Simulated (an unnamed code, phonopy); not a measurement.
**Quasi-harmonic thermodynamics of ScAl3 (Pm-3m)**

Symmetry: Pm-3m, No. 221, cubic system. Conventional cell: a = 4.071 Å, b = 4.071 Å, c = 4.071 Å, α = 90.00°, β = 90.00°, γ = 90.00°. Nearest to Sc lie 12 Al at 2.88 Å. Al has 4 Sc at 2.88 Å and 8 Al at 2.88 Å nearest. Farther neighbours are not listed.

```
Sc Al
1.0
     4.07097    0.00000    0.00000
     0.00000    4.07097    0.00000
     0.00000    0.00000    4.07097
Sc Al
1 3
Direct
  0.00000 0.00000 0.00000
  0.50000 0.00000 0.50000
  0.00000 0.50000 0.50000
  0.50000 0.50000 0.00000
```

* method: DFT PBEsol, scalar-relativistic, plane waves, PAW; PAW set soft_1
* program: the unnamed code and phonopy 4.10.0
* settings of one run: cutoff 550 eV, 10×10×10 k-mesh, Methfessel-Paxton occupations, smearing width 0.2 eV, search for lower states off, highest temperature 900 K, menu sort converge, 2×2×2 q-mesh, PAW set soft 1
* cost: 5 runs, 5.7 min in all on 8 threads of Arm Neoverse V2, shared host (the runs of this entry)
* notes: The program’s warnings: thermal expansion settings. C_P at room temperature is 92 % of the classical 3R an atom, so the stiffest modes are still partly frozen out. In this metal the study includes the electrons’ free energy, which adds a term that grows with temperature, so the heat capacities need not level off at 3R.
* settings of these figures: PBEsol, 550 eV, k 10×10×10, q 2×2×2
* volume expansion coefficient at 298 K: 41.76 1e-6/K
* C_P at 298 K: 22.96 J/mol-atom/K
* entropy at 298 K: 24.05 J/mol-atom/K
* isothermal bulk modulus at 298 K: 85.97 GPa
* Grüneisen parameter at 298 K: 1.645
* volume at 298 K: 17.12 Å³/atom
* principal linear expansion coefficients at 298 K: 13.92, 13.92, 13.92 1e-6/K

Near room temperature ScAl3 expands by 41.8 × 10⁻⁶/K in volume by PBEsol, with C_P = 23.0 J/(mol K) per mole of atoms and B_T = 86.0 GPa. The q-mesh is coarse, and the expansion can converge slowly with it.

[Logs are printed without paths, hosts, clocks, repeated set-up lines and the standing remarks that a program may print on its own settings, such as how far it seeks lower states.]

[Hosts, paths, dates, database ids (printed as entryN), source tags and the programs' standing remarks are cut or masked in the printed files.]

[A step with changed settings may run another functional than the one named; its input shows which.]
